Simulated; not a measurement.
# GaN (F-43m): H_i (bond centre, by N), q = +1

One charge state (+1) of a hydrogen interstitial in GaN (F-43m), run in a cell of 54 host atoms with 1 H put in.

Method: plane-wave PAW DFT, r2SCAN and HSE06; relaxation and single points of a defect supercell at fixed charge in a uniform background.

## 1. Starting point

The cell holds 55 atoms: 27 Ga, 27 N and 1 H. Its edges and angles: a = 9.542 Å, b = 9.542 Å, c = 9.542 Å, α = 60.0°, β = 60.0°, γ = 60.0°. It derives from GaN (space group F-43m). Nearest the centre at fractional (0.375, 0.542, 0.375): H55 at 0.00 Å, N28 at 0.97 Å, Ga33 at 0.97 Å, N32 at 2.45 Å, N16 at 2.45 Å, Ga45 at 2.45 Å, Ga29 at 2.45 Å, N34 at 2.45 Å. The cell carries charge +1.

Coordinates:

```xyz
55
Lattice="0.0000 6.7473 6.7473 6.7473 0.0000 6.7473 6.7473 6.7473 0.0000" Properties=species:S:1:pos:R:3 pbc="T T T"
Ga    0.0000    0.0000    0.0000
N     1.1245    1.1245    1.1245
Ga    2.2491    2.2491    0.0000
N     3.3736    3.3736    1.1245
Ga    4.4982    4.4982    0.0000
N     5.6227    5.6227    1.1245
Ga    2.2491    0.0000    2.2491
N     3.3736    1.1245    3.3736
Ga    4.4981    2.2491    2.2491
N     5.6228    3.3736    3.3736
Ga    6.7473    4.4982    2.2491
N     7.8719    5.6227    3.3736
Ga    4.4982    0.0000    4.4982
N     5.6227    1.1245    5.6227
Ga    6.7473    2.2491    4.4982
N     7.8719    3.3736    5.6227
Ga    8.9964    4.4982    4.4982
N    10.1209    5.6227    5.6227
Ga    0.0000    2.2491    2.2491
N     1.1245    3.3736    3.3736
Ga    2.2491    4.4981    2.2491
N     3.3736    5.6228    3.3736
Ga    4.4982    6.7473    2.2491
N     5.6227    7.8719    3.3736
Ga    2.2491    2.2491    4.4981
N     3.3736    3.3736    5.6228
Ga    4.4981    4.4981    4.4981
N     5.6228    5.6228    5.6228
Ga    6.7473    6.7473    4.4981
N     7.8719    7.8719    5.6228
Ga    4.4982    2.2491    6.7473
N     5.6227    3.3736    7.8719
Ga    6.7473    4.4981    6.7473
N     7.8719    5.6228    7.8719
Ga    8.9964    6.7473    6.7473
N    10.1209    7.8719    7.8719
Ga    0.0000    4.4982    4.4982
N     1.1245    5.6227    5.6227
Ga    2.2491    6.7473    4.4982
N     3.3736    7.8719    5.6227
Ga    4.4982    8.9964    4.4982
N     5.6227   10.1209    5.6227
Ga    2.2491    4.4982    6.7473
N     3.3736    5.6227    7.8719
Ga    4.4981    6.7473    6.7473
N     5.6228    7.8719    7.8719
Ga    6.7473    8.9964    6.7473
N     7.8719   10.1209    7.8719
Ga    4.4982    4.4982    8.9964
N     5.6227    5.6227   10.1209
Ga    6.7473    6.7473    8.9964
N     7.8719    7.8719   10.1209
Ga    8.9964    8.9964    8.9964
N    10.1209   10.1209   10.1209
H     6.1850    5.0605    6.1850
```

Screening for the image-charge correction: ε∞ = 6.00, ε0 = 10.56, computed on the host (DFPT, PBEsol).

The cell's shortest repeat is 9.5 Å.

## 2. Relaxation, r2SCAN

Each atom starts 0.05 Å or so off its site in a random direction: a symmetric start keeps its symmetry, and would miss off-centre moves and Jahn–Teller distortions. Forces are taken on a 2×2×2 shifted mesh. The cell holds 1 electron fewer than the neutral one, with a uniform background that keeps it neutral on the whole.

The input, qp1.relax/input.yaml:

```yaml
crystal:
  lattice:
    - [0.0, 2.24909695, 2.24909695]
    - [2.24909695, 0.0, 2.24909695]
    - [2.24909695, 2.24909695, 0.0]
  atoms:
    - { symbol: Ga, position: [0.0, 0.0, 0.0] }
    - { symbol: "N", position: [0.25, 0.25, 0.25] }
  supercell: [3, 3, 3]
  defects: [{ interstitial: { symbol: H, position: [0.375, 0.541667, 0.375] } }]
total_charge: 1
basis:
  ecutwfc: 500
  xc_grid: 2
hamiltonian:
  xc: r2scan
  pseudopotentials: { kind: paw, paw: { folder: soft_1 } }
kpoints:
  mp_grid: { grid: [2, 2, 2], shift: [0.5, 0.5, 0.5] }
scf:
  occupations: { method: fixed }
  max_iter: 60
output:
  forces: true
  charged_corrections:
    epsilon: 6.0
    static_epsilon: 10.56
    defect_position: [0.375, 0.541667, 0.375]
relax:
  f_tol: 0.02
  max_steps: 60
  random_displacement: { amplitude: 0.05, seed: 4797 }
checkpoint:
  write: "../qp1.relax.run"
  compress: false
  write_wavefunctions: true
  write_every: 100000
```

Launch:

```
> dft run input.yaml --threads 32 --pin off --max-ram 84787MiB --backend cuda --events-out ev --progress --plain --runs-dir out --max-vram 78GiB
```

Numbers of over 12 decimals in the logs are rounded to 6 here.

What it wrote:

```text
[... repeated set-up lines and file paths are left out, and long positions are rounded to six places ...]
Engine: dft, aarch64-unknown-linux-gnu
Pseudopotentials: kind: paw
Pseudopotential: Ga, paw, valence charge 13, recommended cutoff 500 eV (meta_gga), soft_1/Ga.paw
Pseudopotential: N, paw, valence charge 5, recommended cutoff 500 eV (meta_gga), soft_1/N.paw
Pseudopotential: H, paw, valence charge 1, recommended cutoff 500 eV (meta_gga), soft_1/H.paw
Functional definition: r2SCAN
  parameter k0 = 0.174
  parameter k1 = 0.065
  parameter a1 = 4.9479
  exchange = r2scan_x(k0 = k0, k1 = k1, a1 = a1)
  correlation = r2scan_c
[...]
Crystal: 55 atoms, lattice volume = 614.353 Å³
Basis set: ecut = 500 eV, 15593 PW (Γ), exchange–correlation on 144×144×144 points (8 copies of the dense FFT grid, shifted against one another)
Bands: 298, of which v1, the nominal top of the filled ones, is band 243 counted from 1 (242 counted from 0)
Symmetry: 1 space group operations
k-points: 4 of 8 (time reversal used)
Non-local potential: Ga, projectors of the file, l = 0: 2, l = 1: 2, l = 2: 3, l = 3: 1
Non-local potential: N, projectors of the file, l = 0: 2, l = 1: 2, l = 2: 1
Non-local potential: H, projectors of the file, l = 0: 2, l = 1: 1
PAW form: soft (Blöchl's): semilocal exchange-correlation on the pseudo side does not see the compensation charge
PAW frozen core: Ga, regenerated for the run's functional (the file was generated under x = pbe(κ = 0.804, μ = 0.219515), c = pbe(β = 0.066725))
PAW frozen core: N, regenerated for the run's functional (the file was generated under x = pbe(κ = 0.804, μ = 0.219515), c = pbe(β = 0.066725))
PAW one-centre angular grid: Ga, 590 points (default); XC on 160 Gauss nodes
PAW one-centre angular grid: N, 302 points (default); XC on 160 Gauss nodes
PAW one-centre angular grid: H, 302 points (default); XC on 160 Gauss nodes
Initial density: superposition of atomic densities (chi_scale 0.1, normalization cell, long waves kept (reshape's long-wave potential 0.03 eV rms))
Initial wavefunctions: pseudopotential atomic-orbital guess
[...]
Functional: x = r2scan, c = r2scan; τ floored in thin density (d = 2e-4 eV/Å³)
SCF iter   1: F=—  HF=-112791.659983 eV  |Δ(HF+E_count)|=         —  Δρ=1.23e-1  dr2=7.20e1  dr2_τ=7.83e0  Hψ=3432
preconditioner: auto → Resta (q_TF=auto, 2.624 Å⁻¹)  ε∞=4.3  [insulator: Δε(μ)=3.273 eV  Ē_g=18.108 eV  n_scr=168 (ndim 8)  ℏωp=33.0 eV  f_vac=0.000  ε∞_Penn≈4.3]
SCF iter   2: F=—  HF=-112775.712708 eV  |Δ(HF+E_count)|=    1.59e1  Δρ=5.42e-2  dr2=1.02e1  dr2_τ=1.02e0  Hψ=2298
[...]
SCF iter   9: F=-112776.296943 eV  HF=-112776.296944 eV  |Δ(HF+E_count)|=   2.54e-6  Δρ=1.95e-5  dr2=2.24e-6  dr2_τ=2.68e-7  Hψ=3797
SCF 1 converged in 9 iterations: F = -112776.296943 eV  dr2 = 2.24e-6
  greatest PAW one-centre occupation: 0.995 electrons in one spin orbital (limit 2), on the Ga atom at site 32 (counted from 0), in its partial waves of l = 2
relax step   1: F+E_penalty+E_count = -112776.29694293 eV  Δ(F+E_penalty+E_count) = +0.000e0 eV  max|allowed force component| = 2.823e1 eV/Å  Δτ_max = 0.0000 Å  (9 SCF iters, dr2 threshold 1.00e-5 eV, accepted)
[... the SCF cycles and remarks between the steps are left out from here to the last step ...]
relax step   2: F+E_penalty+E_count = -112783.91438067 eV  Δ(F+E_penalty+E_count) = -7.617e0 eV  max|allowed force component| = 1.046e1 eV/Å  Δτ_max = 0.1419 Å  (7 SCF iters, dr2 threshold 1.00e-4 eV, accepted)
relax step   3: F+E_penalty+E_count = -112786.43702629 eV  Δ(F+E_penalty+E_count) = -2.523e0 eV  max|allowed force component| = 4.273e0 eV/Å  Δτ_max = 0.1604 Å  (6 SCF iters, dr2 threshold 1.00e-4 eV, accepted)
relax step   4: F+E_penalty+E_count = -112787.48585387 eV  Δ(F+E_penalty+E_count) = -1.049e0 eV  max|allowed force component| = 7.447e-1 eV/Å  Δτ_max = 0.1862 Å  (6 SCF iters, dr2 threshold 1.00e-4 eV, accepted)
relax step   5: F+E_penalty+E_count = -112787.55639507 eV  Δ(F+E_penalty+E_count) = -7.054e-2 eV  max|allowed force component| = 3.165e-1 eV/Å  Δτ_max = 0.1813 Å  (5 SCF iters, dr2 threshold 3.47e-5 eV, accepted)
relax step   6: F+E_penalty+E_count = -112787.57448724 eV  Δ(F+E_penalty+E_count) = -1.809e-2 eV  max|allowed force component| = 1.730e-1 eV/Å  Δτ_max = 0.2000 Å  (6 SCF iters, dr2 threshold 6.26e-6 eV, accepted)
relax step   7: F+E_penalty+E_count = -112787.57724532 eV  Δ(F+E_penalty+E_count) = -2.758e-3 eV  max|allowed force component| = 3.066e-1 eV/Å  Δτ_max = 0.1984 Å  (6 SCF iters, dr2 threshold 5.41e-6 eV, accepted)
relax step   8: F+E_penalty+E_count = -112787.61314150 eV  Δ(F+E_penalty+E_count) = -3.590e-2 eV  max|allowed force component| = 3.620e-1 eV/Å  Δτ_max = 0.2000 Å  (6 SCF iters, dr2 threshold 2.81e-5 eV, accepted)
relax step   9: F+E_penalty+E_count = -112787.60741969 eV  Δ(F+E_penalty+E_count) = +5.722e-3 eV  max|allowed force component| = 8.636e-1 eV/Å  Δτ_max = 0.1989 Å  (5 SCF iters, dr2 threshold 1.00e-4 eV, rejected (line search))
relax step  10: F+E_penalty+E_count = -112787.62666347 eV  Δ(F+E_penalty+E_count) = -1.352e-2 eV  max|allowed force component| = 1.463e-1 eV/Å  Δτ_max = 0.0977 Å  (7 SCF iters, accepted)
relax step  11: F+E_penalty+E_count = -112787.63844422 eV  Δ(F+E_penalty+E_count) = -1.178e-2 eV  max|allowed force component| = 4.082e-1 eV/Å  Δτ_max = 0.1000 Å  (6 SCF iters, dr2 threshold 3.50e-6 eV, accepted)
relax step  12: F+E_penalty+E_count = -112787.64529830 eV  Δ(F+E_penalty+E_count) = -6.854e-3 eV  max|allowed force component| = 8.785e-1 eV/Å  Δτ_max = 0.1465 Å  (6 SCF iters, dr2 threshold 2.72e-5 eV, accepted)
relax step  13: F+E_penalty+E_count = -112787.69488886 eV  Δ(F+E_penalty+E_count) = -4.959e-2 eV  max|allowed force component| = 3.220e-2 eV/Å  Δτ_max = 0.1740 Å  (5 SCF iters, dr2 threshold 1.00e-4 eV, accepted)
relax step  14: F+E_penalty+E_count = -112787.69490442 eV  Δ(F+E_penalty+E_count) = -1.555e-5 eV  max|allowed force component| = 3.271e-2 eV/Å  Δτ_max = 0.0000 Å  (5 SCF iters, accepted)
[...]
SCF iter   6: F=-112787.695312 eV  HF=-112787.695312 eV  |Δ(HF+E_count)|=   1.07e-8  Δρ=2.17e-6  dr2=2.87e-8  dr2_τ=2.79e-9  Hψ=4076
SCF 15 converged in 6 iterations: F = -112787.695312 eV  dr2 = 2.87e-8
relax step  15: F+E_penalty+E_count = -112787.69531191 eV  Δ(F+E_penalty+E_count) = -4.075e-4 eV  max|allowed force component| = 4.206e-3 eV/Å  Δτ_max = 0.0167 Å  (6 SCF iters, accepted)
[...]
NSCF: frozen V_eff on 4 k-points
the band table was solved once a step of the walk had ended and its energy, with any forces and stress, was formed, with the checks that follow a solve (5226 applications of the Hamiltonian). They found nothing against the state; [...]
[...]
iter 1 solved again at ethr=5.99e-12 eV; its pass at ethr=3.10e-3 eV (dr2=2.91e-8 eV) is discarded
SCF iter   1: F=—  HF=-112787.695312 eV  |Δ(HF+E_count)|=         —  Δρ=2.17e-6  dr2=2.87e-8  dr2_τ=2.79e-9  Hψ=4284
[...]
SCF iter   2: F=-112787.695312 eV  HF=-112787.695312 eV  |Δ(HF+E_count)|=   4.09e-9  Δρ=1.12e-6  dr2=8.23e-9  dr2_τ=4.91e-10  Hψ=3152
SCF 16 converged in 2 iterations: F = -112787.695312 eV  dr2 = 8.23e-9
[...]
NSCF: frozen V_eff on 4 k-points
the band table was solved once a step of the walk had ended and its energy, with any forces and stress, was formed, with the checks that follow a solve (3931 applications of the Hamiltonian). They found nothing against the state; [...]
SCF converged after 2 iterations
Free energy (F): -112787.695312 eV
Harris-Foulkes:  -112787.695312 eV  (|F-HF|=3.80e-9)
Internal energy: -112787.695312 eV  (E = F + TS)
E sigma→0 (E₀):  -112787.695312 eV
Fermi energy:    9.390768 eV
--- Per-component energies (eV) ---
  E_band       = -404.917420
  E_kinetic    = 6498.218584
  E_local      = -38146.321950  (includes V_loc(G=0)·N_el)
  E_nonlocal   = -1432.762811
  E_hartree    = 24229.245170
  E_xc         = -3128.641059
  E_vxc        = -3781.340809  (∫ρ·V_xc dr)
  E_paw        = -57818.257516  (= ΣΔE_a)
  E_vpaw       = -12207.342458  (= ΣTr[D̂ρ^β])
  E_aug_tail   = 0.000394  (compensation charges beyond the density's cutoff)
  E_vtau       = 206.141132  (kinetic-family band-sum trace: ∫τ·v_τ [+ j·A + Jᵃ·Aᵃ] dr)
  E_ewald      = -42970.745110
  E_core_change = -18.431014  (= ΣΔE_core)
  E_smearing   = -0.000000  (= −TS)
  E_closure    = -0.000000  (closes the sum)
  E_deformation_potential = 18.137281  (in the stress; not in F)
  Σ components = -112787.695312   (vs F -112787.695312, Δ=0.00e0)
--- Forces (eV/Å), atoms counted from 1 ---
  atom   1  Ga    -0.00025398     0.00056531    -0.00034370
  atom   2  N     -0.00105791     0.00070618    -0.00052990
  [... 4 atoms left out ...]
  [... 49 more lines of this table ...]
  max |Σ_I F_I| component: 8.50e-3 eV/Å
--- Charged-cell corrections in eV (Makov–Payne, q = +1.000 e, ε = 10.560) ---
  F (periodic)     = -112787.695312  (uncorrected; the corrections below are reported, never added to it)
  E_corr1          = +0.231646  (monopole, q²α_M/2εL)
  F Makov-Payne    = -112787.463666  (F + E_corr1; no measured alignment; for a localised charge, not one spread in a band: unchecked)
  no potential alignment in this run, which stands beside a crystal: run the host's input off dft write-host-input, and read the two finished runs by dft place-levels (neither reads a slab, a wire or a sheet, whose cell leaves a vacuum)
--- Band table (eV) ---
  k-point 0: bands = ["-8.0908", "-7.1540", "-6.7524", "-6.6044", "-6.6044", "-6.5241", "-6.5241", "-6.4885", "-6.4214", "-6.4214", [... rest cut ...]
  k-point 1: bands = ["-8.0812", "-7.0108", "-6.8635", "-6.7194", "-6.6788", "-6.5878", "-6.4846", "-6.4402", "-6.4080", "-6.3695", [... rest cut ...]
--- Relaxed structure (15 steps of the walk, 14 accepted, 0 SCFs on fresh bases) ---
  F+E_penalty+E_count = -112787.69531191 eV   max|allowed force component| = 4.206e-3 eV/Å
  atoms:
    - { symbol: Ga, position: [-0.001323, 0.000788, -0.001211] }
    - { symbol: N, position: [0.082198, 0.084303, 0.082310] }
    [... 4 atoms left out ...]
  [... 49 more lines of this table ...]
```

It took 15 s on 1 × NVIDIA GB200 with 32 threads of Arm Neoverse V2, shared host; peak memory 2.3 GiB; 62 s of CPU time.

The steps of the relaxation:

| step | energy less that of the first step (eV) | largest force component (eV/Å) |
| --- | --- | --- |
| 1 | 0.0000 | 28.2263 |
| 2 | -7.6174 | 10.4607 |
| 3 | -10.1401 | 4.2728 |
| 4 | -11.1889 | 0.7447 |
| 5 | -11.2595 | 0.3165 |
| 6 | -11.2775 | 0.1730 |
| 7 | -11.2803 | 0.3066 |
| 8 | -11.3162 | 0.3620 |
| 9 | -11.3105 | 0.8636 |
| 10 | -11.3297 | 0.1463 |
| 11 | -11.3415 | 0.4082 |
| 12 | -11.3484 | 0.8785 |
| 13 | -11.3979 | 0.0322 |
| 14 | -11.3980 | 0.0327 |
| 15 | -11.3984 | 0.0042 |

Relaxation step 9 was tried and not accepted.

The atoms that moved most (Å, from the sites as typed, ahead of the random displacement, the mean shift of all atoms taken out):

| atom | dx | dy | dz | length |
| --- | --- | --- | --- | --- |
| H55 | 0.121 | 1.223 | 0.120 | 1.234 |
| Ga33 | 0.057 | -0.147 | 0.057 | 0.167 |
| Ga29 | 0.056 | 0.036 | -0.126 | 0.142 |
| Ga45 | -0.126 | 0.036 | 0.056 | 0.142 |
| N28 | 0.086 | 0.065 | 0.086 | 0.138 |
| Ga27 | -0.035 | -0.055 | -0.035 | 0.074 |
| N32 | -0.015 | -0.042 | 0.009 | 0.045 |
| N16 | 0.009 | -0.042 | -0.015 | 0.045 |

The largest force component ends at 0.0042 eV/Å, within the tolerance of 0.02 eV/Å. The energy fell by 11.40 eV, counted from the randomly displaced start.

Neighbours of H55 at the end:

| atom | distance (Å) |
| --- | --- |
| N28 | 1.033 |
| Ga33 | 2.056 |
| Ga29 | 2.058 |
| Ga45 | 2.058 |
| N34 | 2.314 |
| N30 | 2.316 |
| N46 | 2.316 |
| Ga35 | 2.764 |
| Ga51 | 2.764 |
| Ga47 | 2.766 |

## 3. Levels and charges at this geometry

This run also reports how far each state near the gap is spread.

The input, qp1.semi/input.yaml:

```yaml
crystal:
  checkpoint: "../qp1.relax.run"
  host: checkpoint
total_charge: 1
basis:
  ecutwfc: 500
  xc_grid: 2
hamiltonian:
  xc: r2scan
  pseudopotentials: { kind: paw, paw: { folder: soft_1 } }
kpoints:
  mp_grid: { grid: [2, 2, 2], shift: [0.5, 0.5, 0.5] }
scf:
  occupations: { method: fixed }
  max_iter: 60
output:
  forces: true
  charged_corrections:
    epsilon: 6.0
    static_epsilon: 10.56
    defect_position: [0.375, 0.541667, 0.375]
  eigenvalues: true
  eigenstates: { localisation: true }
checkpoint:
  read: "../qp1.relax.run"
  write: "../qp1.semi.run"
  compress: false
  write_wavefunctions: false
  write_every: 100000
```

What it wrote:

```text
[...]
crystal.checkpoint: the structure is that of <dir>, a `relax` run, at its step 15: its result, under r2scan at a charge of 1 e; 55 atoms read, 0 with a starting moment; crystal.structure_sha256 for this input is
[...]
device memory: the entry about to start is reckoned to put 10.9 GiB on a device that reports 182.5 GiB free (of which the cap on the GPU budget leaves the run 78.0 GiB)
GPU FFT provider: cuFFT
GPU libraries: cuBLAS 13.8.1, cuFFT 12.4.0, cuSOLVER 12.3.2
GPU matrix products: emulated (plane waves: as basis.precision tells), large ones in fixed point in workspaces of 1.00 GiB
Crystal: 55 atoms, lattice volume = 614.353 Å³
Basis set: ecut = 500 eV, 15593 PW (Γ), exchange–correlation on 144×144×144 points (8 copies of the dense FFT grid, shifted against one another)
Bands: 298, of which v1, the nominal top of the filled ones, is band 243 counted from 1 (242 counted from 0)
Symmetry: 1 space group operations
[...]
k-points: 4 of 8 (time reversal used)
[...]
Stability of the state it starts from, as read at its close in the unpolarized treatment: not read negative (Ritz values of 1 − χ₀K, real part plus size of imaginary part, from 1.0 to 1.4, by its mixing steps under no symmetry)
[...]
GPU buffer pool allocated for 373248 grid points (all kernels)
GPU transforms: local potential and band sums: pruned to the plane-wave sphere, on 72×72×72
[...]
SCF iter   1: F=—  HF=-112787.695312 eV  |Δ(HF+E_count)|=         —  Δρ=1.12e-6  dr2=8.23e-9  dr2_τ=4.90e-10  Hψ=2930
[...]
SCF iter   2: F=-112787.695312 eV  HF=-112787.695312 eV  |Δ(HF+E_count)|=   3.11e-9  Δρ=7.71e-7  dr2=3.97e-9  dr2_τ=7.00e-11  Hψ=2256
SCF 1 converged in 2 iterations: F = -112787.695312 eV  dr2 = 3.97e-9
[...]
SCF converged after 2 iterations
Free energy (F): -112787.695312 eV
[...]
Internal energy: -112787.695312 eV  (E = F + TS)
E sigma→0 (E₀):  -112787.695312 eV
Fermi energy:    9.390768 eV
[...]
--- Forces (eV/Å), atoms counted from 1 ---
  atom   1  Ga    -0.00025675     0.00056594    -0.00034502
  atom   2  N     -0.00105817     0.00070674    -0.00053011
  [... 4 atoms left out ...]
  [... 49 more lines of this table ...]
  max |Σ_I F_I| component: 8.50e-3 eV/Å
--- Charged-cell corrections in eV (Makov–Payne, q = +1.000 e, ε = 6.000 of the electrons, 10.560 with the ions) ---
[...]
E_corr1          = +0.407697  (monopole, q²α_M/2εL)
  F Makov-Payne    = n/a  (the rows are of the electrons' constant alone; dft place-levels tells what screens the charge)
[...]
--- Band table (eV) ---
[...]
```

The job ended after 2.2 s (1 × NVIDIA GB200 with 32 threads; peak memory 1.7 GiB; 15 s of CPU time).

(Continued in part 2 of 2.)

[Logs are printed without paths, hosts, clocks, repeated set-up lines and the standing remarks that a program may print on its own settings, such as how far it seeks lower states.]

[Hosts, paths, dates, database ids (printed as entryN), source tags and the programs' standing remarks are cut or masked in the printed files.]

[A defect's name tells the site on which it was built; relaxed atoms can leave that site.]

[For some hosts the program warned that the k-mesh of the response run may be too coarse for force constants and the static dielectric constant; such warnings are not shown here.]
